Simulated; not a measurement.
## Bands by layer and vacuum level of trilayer T-HfS2

Aim: the bands that angle-resolved photoemission would see on trilayer T-HfS2, and the vacuum level.

Main program and level: unnamed code; DFT, PBEsol, plane-wave PAW, default files, scalar-relativistic, in the first sound run; inputs show where later runs differ.

## 1. Set-up

The structure is trigonal, space group P-3m1 (No. 164). The conventional cell has a = 3.640 Å, b = 3.640 Å, c = 6.056 Å, α = 90.00°, β = 90.00°, γ = 120.00°. Hf has 6 S at 2.54 Å nearest. Nearest to S lie 3 Hf at 2.54 Å. Farther neighbours and most contacts between anions are not listed.

## 2. The crystal that the slab is cut from

The crystal itself, as given and without relaxation, is the reference for what the surface changes.

File input.yaml:

```yaml
crystal:
  lattice:
    - [3.63966418, 0.0, 0.0]
    - [-1.81983209, 3.1520416411, 0.0]
    - [0.0, 0.0, 6.05556247]
  atoms:
    - { symbol: Hf, position: [0.0, 0.0, 0.0] }
    - { symbol: S, position: [0.3333333333, 0.6666666667, 0.23604795] }
    - { symbol: S, position: [0.6666666667, 0.3333333333, 0.76395205] }
kpoints:
  mp_grid: { grid: [6, 6, 4] }
scf:
  occupations: { method: fermi_dirac, width: 0.02 }
  n_extra_bands: 4
hamiltonian:
  xc: pbesol
  pseudopotentials: { kind: paw }
output:
  forces: true
  stress: true
```

Launch:

```console
dft run input.yaml --threads 4 --pin off --max-ram 12288MiB --backend cpu --events-out ev --progress --plain --runs-dir out
```

Numbers of over 12 decimals in the logs are rounded to 6 here.

The program printed:

```text
scf.n_extra_bands = 4 over 19 filled bands (N_el = 38.0): the run solves 23 bands
Engine: dft, aarch64-unknown-linux-gnu
Pseudopotentials: kind: paw
Pseudopotential: Hf, paw, valence charge 26, recommended cutoff 420 eV (normal), Hf.paw
Pseudopotential: S, paw, valence charge 6, recommended cutoff 420 eV (normal), S.paw
Functional definition: PBEsol
  exchange = pbesol_x
  correlation = pbesol_c
Crystal: 3 atoms, lattice volume = 69.472 Å³
Basis set: ecut = 420 eV, 1317 PW (Γ), exchange–correlation on 50×50×90 points (8 copies of the dense FFT grid, shifted against one another)
Bands: 23, of which v1, the nominal top of the filled ones, is band 19 counted from 1 (18 counted from 0)
Symmetry: 12 space group operations
Space group: P-3m1 (ITA 164), of the structure as read, at distance tolerance 4.1e-5 Å
k-points: 24 of 144
Non-local potential: Hf, projectors of the file, l = 0: 3, l = 1: 2, l = 2: 2, l = 3: 3
Non-local potential: S, projectors of the file, l = 0: 2, l = 1: 2, l = 2: 2
PAW form: soft (Blöchl's): semilocal exchange-correlation on the pseudo side does not see the compensation charge
PAW frozen core: Hf, regenerated for the run's functional, and the local potential with it (the file was generated under x = pbe(κ = 0.804, μ = 0.219515), c = pbe(β = 0.066725))
PAW frozen core: S, regenerated for the run's functional, and the local potential with it (the file was generated under x = pbe(κ = 0.804, μ = 0.219515), c = pbe(β = 0.066725))
PAW one-centre angular grid: Hf, 590 points (default); XC on 64 Gauss nodes
PAW one-centre angular grid: S, 110 points (default); XC on 64 Gauss nodes
Initial density: superposition of atomic densities (neutral atoms: chi_scale 0, normalization atom), corrected by the library's trained network
Initial wavefunctions: pseudopotential atomic-orbital guess
Functional: x = pbesol(κ = 0.804, μ = 0.123457), c = pbesol(β = 0.046)
SCF iter   1: F=—  HF=-17372.557994 eV  |F-HF|=—  |Δ(HF+E_count)|=         —  Δρ=5.14e-3  dr2=3.80e-2  ethr=1.77e-3  ⟨swp⟩=6.0  Hψ=2341  notcnv=0
preconditioner: auto → Resta (q_TF=auto, 2.467 Å⁻¹)  ε∞=5.4  [insulator: Δε(μ)=1.023 eV  Ē_g=11.633 eV  σ=0.020 eV  W_gap=1.00  n_scr=22 (ndim 8)  ℏωp=24.4 eV  f_vac=0.109  D(μ)=0.00/eV (n_scr^D=0)  ε∞_Penn≈5.4]
SCF iter   2: F=—  HF=-17372.550249 eV  |F-HF|=—  |Δ(HF+E_count)|=   7.74e-3  Δρ=1.59e-3  dr2=2.03e-3  ethr=9.99e-5  ⟨swp⟩=2.0  Hψ=950  notcnv=0
SCF iter   3: F=—  HF=-17372.550222 eV  |F-HF|=—  |Δ(HF+E_count)|=   2.70e-5  Δρ=6.48e-4  dr2=2.72e-4  ethr=5.33e-6  ⟨swp⟩=2.0  Hψ=929  notcnv=0
SCF iter   4: F=—  HF=-17372.550274 eV  |F-HF|=—  |Δ(HF+E_count)|=   5.24e-5  Δρ=3.43e-4  dr2=1.07e-4  ethr=7.15e-7  ⟨swp⟩=2.0  Hψ=925  notcnv=0
SCF iter   5: F=—  HF=-17372.550320 eV  |F-HF|=—  |Δ(HF+E_count)|=   4.62e-5  Δρ=8.21e-5  dr2=7.82e-6  ethr=2.82e-7  ⟨swp⟩=2.9  Hψ=947  notcnv=0
SCF iter   6: F=—  HF=-17372.550324 eV  |F-HF|=—  |Δ(HF+E_count)|=   3.59e-6  Δρ=2.21e-5  dr2=6.48e-7  ethr=2.06e-8  ⟨swp⟩=2.0  Hψ=1008  notcnv=0
SCF iter   7: F=-17372.550325 eV  HF=-17372.550325 eV  |F-HF|=5.04e-8  |Δ(HF+E_count)|=   1.07e-6  Δρ=6.28e-6  dr2=3.68e-8  ethr=2.63e-10  ⟨swp⟩=5.0  Hψ=2075  notcnv=0
SCF 1 converged in 7 iterations: F = -17372.550325 eV  dr2 = 3.68e-8
  greatest PAW one-centre occupation: 0.998 electrons in one spin orbital (limit 2), on the Hf atom at site 0 (counted from 0), in its partial waves of l = 3
SCF converged after 7 iterations
Free energy (F): -17372.550325 eV
Harris-Foulkes:  -17372.550325 eV  (|F-HF|=5.04e-8)
Internal energy: -17372.550325 eV  (E = F + TS)
E sigma→0 (E₀):  -17372.550325 eV
Fermi energy:    8.880806 eV
--- Per-component energies (eV) ---
  E_band       = -232.728167
  E_kinetic    = 633.739882
  E_local      = -8475.156774  (includes V_loc(G=0)·N_el)
  E_nonlocal   = -1180.957315
  E_hartree    = 3908.654214
  E_xc         = -489.230660
  E_vxc        = -439.735194  (∫ρ·V_xc dr)
  E_paw        = -7974.670229  (= ΣΔE_a)
  E_vpaw       = 1412.062236  (= ΣTr[D̂ρ^β])
  E_aug_tail   = 0.000002  (compensation charges beyond the density's cutoff)
  E_ewald      = -3796.304433
  E_core_change = 1.374990  (= ΣΔE_core)
  E_smearing   = -0.000000  (= −TS)
  E_closure    = 0.000000  (closes the sum)
  Σ components = -17372.550325   (vs F -17372.550325, Δ=0.00e0)
--- Forces (eV/Å), atoms counted from 1 ---
  atom   1  Hf     0.00000000     0.00000000     0.00000000
  atom   2  S      0.00000000    -0.00000000    -0.02132452
  atom   3  S      0.00000000     0.00000000     0.02132452
  max |Σ_I F_I| component: 9.25e-18 eV/Å
--- Stress (GPa, compression-positive) ---
       -1.906960       0.000000       0.000000
        0.000000      -1.906960       0.000000
        0.000000       0.000000      -0.404369
  P = ⅓ Tr σ = -1.4061 GPa (-14.061 kbar)
```

Wall time 0.88 s (4 threads of Arm Neoverse V1, shared host); peak memory 0.36 GiB.

In the SCF lines HF is the Harris–Foulkes energy and dr2 the Hartree energy of the density residual, in eV; the loop may stop once dr2 is under the threshold and the program's other checks hold. Hψ counts applications of the Hamiltonian.

Numbers from this step:

| Quantity | Value |
| --- | --- |
| free energy | -17372.5503 eV |
| Fermi energy | 8.881 eV |
| gap by band count | 1.115 eV |
| symmetry operations | 12 |
| pressure | -1.406 GPa |

The run ends at a pressure of -1.41 GPa, with forces up to 0.021 eV/Å.

## 3. Relaxing the atoms

System of this step: HfS2. The cell holds 9 atoms: 6 S and 3 Hf. Its edges and angles: a = 3.640 Å, b = 3.640 Å, c = 29.970 Å, α = 90.0°, β = 90.0°, γ = 120.0°. It derives from HfS2. How the cell was made: sheets cut from a layered crystal; 3 sheets. Regions: L1, 1 atom (1 S); L2, 1 atom (1 Hf); L3, 1 atom (1 S); mid, 1 atom (1 Hf); rest, 5 atoms (4 S and 1 Hf). Vacuum lies along c.

Levels and vacuum steps follow bond lengths, so the atoms are relaxed first. A dispersion term is on, which sets the spacing of the sheets.

File input.yaml:

```yaml
crystal:
  lattice:
    - [3.63966418, 0.0, 0.0]
    - [-1.81983209, 3.152041641, 0.0]
    - [0.0, 0.0, 29.9699311543]
  atoms:
    - { symbol: S, position: [0.333333333, 0.666666667, 0.749749175] }
    - { symbol: Hf, position: [0.0, 0.0, 0.702054601] }
    - { symbol: S, position: [0.666666667, 0.333333333, 0.654360026] }
    - { symbol: S, position: [0.333333333, 0.666666667, 0.547694574] }
    - { symbol: Hf, position: [0.0, 0.0, 0.5] }
    - { symbol: S, position: [0.666666667, 0.333333333, 0.452305426] }
    - { symbol: S, position: [0.333333333, 0.666666667, 0.345639974] }
    - { symbol: Hf, position: [0.0, 0.0, 0.297945399] }
    - { symbol: S, position: [0.666666667, 0.333333333, 0.250250825] }
kpoints:
  mp_grid: { grid: [6, 6, 1] }
scf:
  occupations: { method: fermi_dirac, width: 0.02 }
  n_extra_bands: 9
hamiltonian:
  xc: pbesol
  pseudopotentials: { kind: paw }
  dispersion: d3bj
output:
  forces: true
  write_potential: true
  volumetric_format: []
relax:
  f_tol: 0.03
  max_steps: 45
```

The program printed:

```text
[...]
Crystal: 9 atoms, lattice volume = 343.826 Å³
Basis set: ecut = 420 eV, 6641 PW (Γ), exchange–correlation on 50×50×432 points (8 copies of the dense FFT grid, shifted against one another)
Bands: 66, of which v1, the nominal top of the filled ones, is band 57 counted from 1 (56 counted from 0)
Symmetry: 12 space group operations
[...]
k-points: 7 of 36
[...]
SCF iter   1: F=—  HF=-52119.933152 eV  |F-HF|=—  |Δ(HF+E_count)|=         —  Δρ=4.10e-3  dr2=1.19e-1  ethr=1.77e-3  ⟨swp⟩=8.7  Hψ=1822  notcnv=0
[...]
SCF iter   6: F=-52119.910815 eV  HF=-52119.910822 eV  |F-HF|=6.30e-6  |Δ(HF+E_count)|=   1.60e-5  Δρ=2.70e-5  dr2=9.89e-6  ethr=1.07e-8  ⟨swp⟩=10.1  Hψ=4240  notcnv=0
SCF 1 converged in 6 iterations: F = -52119.910815 eV  dr2 = 9.89e-6
[...]
relax step   1: F+E_penalty+E_count = -52119.91081550 eV  Δ(F+E_penalty+E_count) = +0.000e0 eV  max|allowed force component| = 9.914e-2 eV/Å  Δτ_max = 0.0000 Å  (6 SCF iters, dr2 threshold 2.25e-5 eV, accepted)
[...]
iter 1 solved again at ethr=2.74e-4 eV; its pass at ethr=3.10e-3 eV (dr2=3.13e-1 eV) is discarded
[...]
SCF iter   8: F=-52119.970807 eV  HF=-52119.970807 eV  |F-HF|=4.26e-9  |Δ(HF+E_count)|=   2.52e-7  Δρ=3.62e-6  dr2=9.08e-8  ethr=8.77e-11  ⟨swp⟩=10.7  Hψ=3877  notcnv=0
SCF 2 converged in 8 iterations: F = -52119.970807 eV  dr2 = 9.08e-8
[...]
relax step   2: F+E_penalty+E_count = -52119.97080673 eV  Δ(F+E_penalty+E_count) = -5.999e-2 eV  max|allowed force component| = 8.527e-2 eV/Å  Δτ_max = 0.1910 Å  (8 SCF iters, accepted)
SCF iter   1: F=—  HF=-52120.070675 eV  |F-HF|=—  |Δ(HF+E_count)|=         —  Δρ=9.96e-3  dr2=3.17e-1  ethr=2.92e-3  ⟨swp⟩=5.1  Hψ=1141  notcnv=0  defer=2
[...]
SCF iter   9: F=-52120.015652 eV  HF=-52120.015652 eV  |F-HF|=1.18e-9  |Δ(HF+E_count)|=   1.25e-7  Δρ=1.21e-6  dr2=1.18e-8  ethr=8.77e-11  ⟨swp⟩=10.1  Hψ=3569  notcnv=0
SCF 3 converged in 9 iterations: F = -52120.015652 eV  dr2 = 1.18e-8
relax step   3: F+E_penalty+E_count = -52120.01565173 eV  Δ(F+E_penalty+E_count) = -4.485e-2 eV  max|allowed force component| = 9.349e-2 eV/Å  Δτ_max = 0.1925 Å  (9 SCF iters, accepted)
[...]
relax step   4: F+E_penalty+E_count = -52120.02916502 eV  Δ(F+E_penalty+E_count) = -1.351e-2 eV  max|allowed force component| = 3.318e-2 eV/Å  Δτ_max = 0.1949 Å  (7 SCF iters, dr2 threshold 6.47e-6 eV, accepted)
SCF iter   1: F=—  HF=-52120.031383 eV  |F-HF|=—  |Δ(HF+E_count)|=         —  Δρ=1.54e-3  dr2=7.50e-3  ethr=6.17e-5  ⟨swp⟩=3.1  Hψ=1044  notcnv=0  defer=20
[...]
SCF iter   7: F=-52120.030285 eV  HF=-52120.030285 eV  |F-HF|=4.16e-8  |Δ(HF+E_count)|=   3.63e-8  Δρ=2.47e-6  dr2=2.94e-8  ethr=8.77e-11  ⟨swp⟩=10.1  Hψ=3654  notcnv=0
SCF 5 converged in 7 iterations: F = -52120.030285 eV  dr2 = 2.94e-8
relax step   5: F+E_penalty+E_count = -52120.03028500 eV  Δ(F+E_penalty+E_count) = -1.120e-3 eV  max|allowed force component| = 3.840e-3 eV/Å  Δτ_max = 0.0291 Å  (7 SCF iters, accepted)
NSCF: frozen V_eff on 7 k-points
the band table was solved once a step of the walk had ended and its energy, with any forces and stress, was formed, with the checks that follow a solve (2370 applications of the Hamiltonian). They found nothing against the state; the energy, forces and stress were not computed again (output.eigenvalues in the input reference)
SCF converged after 7 iterations
Free energy (F): -52120.030285 eV
[...]
Internal energy: -52120.030285 eV  (E = F + TS)
E sigma→0 (E₀):  -52120.030285 eV
Fermi energy:    3.180603 eV
[...]
--- Forces (eV/Å), atoms counted from 1 ---
  atom   1  S      0.00000000    -0.00000000     0.00253366
  atom   2  Hf     0.00000000     0.00000000     0.00384022
  atom   3  S      0.00000000     0.00000000     0.00075495
  atom   4  S      0.00000000    -0.00000000     0.00250397
  atom   5  Hf    -0.00000000    -0.00000000     0.00000000
  atom   6  S     -0.00000000     0.00000000    -0.00250397
  atom   7  S      0.00000000    -0.00000000    -0.00075495
  atom   8  Hf     0.00000000    -0.00000000    -0.00384022
  atom   9  S      0.00000000     0.00000000    -0.00253366
  max |Σ_I F_I| component: 2.17e-18 eV/Å
--- Band table (eV; the first three rows and the last of 7) ---
  k-point 0: bands = [... 53 lower, 2.4760, 2.5497, 2.5497, 2.6618, 4.4454, 4.4454, 4.4843, 4.4843, ... 5 higher]
  k-point 1: bands = [... 53 lower, 1.8740, 1.9794, 2.1823, 2.5912, 4.3332, 4.3890, 4.4255, 5.2554, ... 5 higher]
  k-point 2: bands = [... 53 lower, 1.4045, 1.5259, 1.6676, 2.0856, 3.8977, 3.9257, 3.9461, 6.1225, ... 5 higher]
  k-point 6: bands = [... 53 lower, 0.7269, 0.8760, 0.8760, 1.0245, 5.0367, 5.1663, 5.2683, 5.9676, ... 5 higher]
--- Relaxed structure (5 steps of the walk, 5 accepted, 0 SCFs on fresh bases) ---
  F+E_penalty+E_count = -52120.03028500 eV   max|allowed force component| = 3.840e-3 eV/Å
  atoms:
    - { symbol: S, position: [0.333333, 0.666667, 0.731842] }
    - { symbol: Hf, position: [-1.072221054394334e-17, 0, 0.684462] }
    - { symbol: S, position: [0.666667, 0.333333, 0.637109] }
    - { symbol: S, position: [0.333333, 0.666667, 0.547259] }
    - { symbol: Hf, position: [0, 0, 0.5] }
    - { symbol: S, position: [0.666667, 0.333333, 0.452741] }
    - { symbol: S, position: [0.333333, 0.666667, 0.362891] }
    - { symbol: Hf, position: [1.0722210543943352e-17, 0, 0.315538] }
    - { symbol: S, position: [0.666667, 0.333333, 0.268158] }
```

The job ended after 14 s (4 threads; peak memory 0.88 GiB; 54 s of CPU time).

The steps of the relaxation:

| step | energy less that of the first step (eV) | largest force component (eV/Å) |
| --- | --- | --- |
| 1 | 0.0000 | 0.0991 |
| 2 | -0.0600 | 0.0853 |
| 3 | -0.1048 | 0.0935 |
| 4 | -0.1183 | 0.0332 |
| 5 | -0.1195 | 0.0038 |

The run keeps the 12 symmetry operations that it works with, so distortions that break them were not tested.

The atoms that moved most (Å):

| atom | dx | dy | dz | length |
| --- | --- | --- | --- | --- |
| S1 | 0.000 | 0.000 | -0.537 | 0.537 |
| S9 | 0.000 | 0.000 | 0.537 | 0.537 |
| Hf2 | 0.000 | 0.000 | -0.527 | 0.527 |
| Hf8 | 0.000 | 0.000 | 0.527 | 0.527 |
| S3 | 0.000 | 0.000 | -0.517 | 0.517 |
| S7 | 0.000 | 0.000 | 0.517 | 0.517 |
| S6 | 0.000 | 0.000 | 0.013 | 0.013 |
| S4 | 0.000 | 0.000 | -0.013 | 0.013 |

A gap read on the k-mesh alone can miss the band edges.

Numbers from this step:

- free energy: -52120.0303 eV
- Fermi energy: 3.181 eV
- gap on the k-mesh: 1.061 eV
- ionisation potential, upper face: 6.244 eV
- upper vacuum level less the lowest empty level (Kohn–Sham affinity): 5.183 eV
- ionisation potential, lower face: 6.244 eV

Moves this large partly reflect the lattice, which isn't this functional's own: the parent crystal stands at -1.4 GPa.

## 4. Bands by layer

This is the main run. States are solved along the surface zone's path and weighed by where they lie along the normal, since photoemission sees the top layers.

File input.yaml:

```yaml
crystal:
  lattice:
    - [3.6396641799, 0.0, 0.0]
    - [-1.81983209, 3.1520416411, 0.0]
    - [0.0, 0.0, 29.9699311543]
  atoms:
    - { symbol: S, position: [0.3333333333, 0.6666666667, 0.7318423979] }
    - { symbol: Hf, position: [0.0, 0.0, 0.6844615594] }
    - { symbol: S, position: [0.6666666667, 0.3333333333, 0.6371094171] }
    - { symbol: S, position: [0.3333333333, 0.6666666667, 0.547258899] }
    - { symbol: Hf, position: [0.0, 0.0, 0.5] }
    - { symbol: S, position: [0.6666666667, 0.3333333333, 0.452741101] }
    - { symbol: S, position: [0.3333333333, 0.6666666667, 0.3628905829] }
    - { symbol: Hf, position: [0.0, 0.0, 0.3155384406] }
    - { symbol: S, position: [0.6666666667, 0.3333333333, 0.2681576021] }
kpoints:
  mp_grid: { grid: [12, 12, 1] }
scf:
  occupations: { method: fermi_dirac, width: 0.02 }
  n_extra_bands: 12
hamiltonian:
  xc: pbesol
  pseudopotentials: { kind: paw }
output:
  forces: true
  write_potential: true
  volumetric_format: []
  efg: { contact_densities: true }
  dos:
    projected: true
    de: 0.05
    e_range: [-30, 12]
    method: { smearing: { sigma: 0.12, scheme: gaussian } }
  eigenstates:
    kpoints:
      - [0.33333333, 0.33333333, 0.0]
      - [0.31666667, 0.31666667, 0.0]
      - [0.3, 0.3, 0.0]
      - [0.28333333, 0.28333333, 0.0]
      - [0.26666667, 0.26666667, 0.0]
      - [0.25, 0.25, 0.0]
      # [... 40 more points ...]
      - [0.36666667, 0.26666667, 0.0]
      - [0.35, 0.3, 0.0]
    e_range: [-8.0, 6.0]
    unfold:
      supercell_matrix: [[1, 0, 0], [0, 1, 0], [0, 0, 1]]
      layers:
        axis: 3
        edges: [0.134691, 0.339215, 0.428942, 0.571058, 0.660785, 0.865309]
```

The program printed:

```text
[...]
Hf: output.efg is read without spin–orbit coupling, which moves field gradients at and beside such atoms by some per cent and up to a factor of two; PAW files take it under magnetization.noncollinear and magnetization.spin_orbit
[...]
Crystal: 9 atoms, lattice volume = 343.826 Å³
Basis set: ecut = 420 eV, 6641 PW (Γ), exchange–correlation on 50×50×432 points (8 copies of the dense FFT grid, shifted against one another)
Bands: 69, of which v1, the nominal top of the filled ones, is band 57 counted from 1 (56 counted from 0)
Symmetry: 12 space group operations
[...]
k-points: 19 of 144
[...]
SCF iter   1: F=—  HF=-52117.626259 eV  |F-HF|=—  |Δ(HF+E_count)|=         —  Δρ=4.36e-3  dr2=1.29e-1  ethr=1.77e-3  ⟨swp⟩=7.6  Hψ=5277  notcnv=0  defer=4
[...]
SCF iter   8: F=-52117.600133 eV  HF=-52117.600133 eV  |F-HF|=3.49e-8  |Δ(HF+E_count)|=   1.00e-6  Δρ=2.35e-6  dr2=2.98e-8  ethr=8.77e-11  ⟨swp⟩=19.0  Hψ=11774  notcnv=0
SCF 1 converged in 8 iterations: F = -52117.600133 eV  dr2 = 2.98e-8
[...]
SCF converged after 8 iterations
Free energy (F): -52117.600133 eV
[...]
Internal energy: -52117.600133 eV  (E = F + TS)
E sigma→0 (E₀):  -52117.600133 eV
Fermi energy:    3.211154 eV
[...]
--- Forces (eV/Å), atoms counted from 1 ---
  atom   1  S     -0.00000000     0.00000000     0.07256082
  atom   2  Hf     0.00000000    -0.00000000     0.08085828
  atom   3  S      0.00000000    -0.00000000     0.02721740
  atom   4  S      0.00000000     0.00000000     0.00603458
  atom   5  Hf     0.00000000     0.00000000     0.00000000
  atom   6  S     -0.00000000    -0.00000000    -0.00603458
  atom   7  S     -0.00000000     0.00000000    -0.02721740
  atom   8  Hf    -0.00000000     0.00000000    -0.08085828
  atom   9  S      0.00000000    -0.00000000    -0.07256082
  max |Σ_I F_I| component: 1.39e-17 eV/Å
--- PAW observables at the nuclei: V_zz in 10²¹ V/m², potentials from the cell's mean, atoms counted from 1 ---
  atom   1  S  V_zz =    -0.942422   η = 0.0000   by run symmetry: allowed
            electrostatic potential = -1628.966351 V   contact ρ = 19700.412312 e/Å³
  atom   2  Hf V_zz =    -1.775356   η = 0.0000   by run symmetry: allowed
            electrostatic potential = -14166.380393 V   contact ρ = 7519050.405109 e/Å³
  atom   3  S  V_zz =    -0.540909   η = 0.0000   by run symmetry: allowed
            electrostatic potential = -1628.896814 V   contact ρ = 19700.726070 e/Å³
  atom   4  S  V_zz =    -0.550932   η = 0.0000   by run symmetry: allowed
            electrostatic potential = -1628.894854 V   contact ρ = 19700.715805 e/Å³
  atom   5  Hf V_zz =    -1.710648   η = 0.0000   by run symmetry: allowed
            electrostatic potential = -14166.388886 V   contact ρ = 7519049.695665 e/Å³
  atom   6  S  V_zz =    -0.550932   η = 0.0000   by run symmetry: allowed
            electrostatic potential = -1628.894854 V   contact ρ = 19700.715805 e/Å³
  atom   7  S  V_zz =    -0.540909   η = 0.0000   by run symmetry: allowed
            electrostatic potential = -1628.896814 V   contact ρ = 19700.726070 e/Å³
  atom   8  Hf V_zz =    -1.775356   η = 0.0000   by run symmetry: allowed
            electrostatic potential = -14166.380393 V   contact ρ = 7519050.405109 e/Å³
  atom   9  S  V_zz =    -0.942422   η = 0.0000   by run symmetry: allowed
            electrostatic potential = -1628.966351 V   contact ρ = 19700.412312 e/Å³
--- Band table (eV; the first three rows and the last of 19) ---
  k-point 0: bands = [... 53 lower, 2.4713, 2.5449, 2.5449, 2.6579, 4.4486, 4.4486, 4.4879, 4.4879, ... 8 higher]
  k-point 1: bands = [... 53 lower, 2.1346, 2.2630, 2.3527, 2.6901, 4.4747, 4.5260, 4.5645, 4.7070, ... 8 higher]
  k-point 2: bands = [... 53 lower, 1.8706, 1.9759, 2.1787, 2.5874, 4.3356, 4.3919, 4.4283, 5.2575, ... 8 higher]
  k-point 18: bands = [... 53 lower, 0.7236, 0.8737, 0.8737, 1.0210, 5.0404, 5.1706, 5.2728, 5.9695, ... 8 higher]
```

Run time: 26 s. Hardware: 4 threads; peak memory 1.2 GiB; 1.7 min of CPU time.

This step gave:

- free energy: -52117.6001 eV
- Fermi energy: 3.211 eV
- gap on the k-mesh: 1.034 eV
- zero of energy: valence-band maximum
- share of occupied states in no projected shell: 0.0047 of the occupied states in the window
- ionisation potential, upper face: 6.215 eV
- upper vacuum level less the lowest empty level (Kohn–Sham affinity): 5.181 eV
- ionisation potential, lower face: 6.215 eV

[end of part 1 of 3]

[Logs are printed without paths, hosts, clocks, repeated set-up lines and the standing remarks that a program may print on its own settings, such as how far it seeks lower states.]

[Hosts, paths, dates, database ids (printed as entryN), source tags and the programs' standing remarks are cut or masked in the printed files.]

[Maps of the electrostatic potential energy from the program leave out the sawtooth potential of an applied field or a dipole correction, so their vacuum need not be flat; work functions include it.]
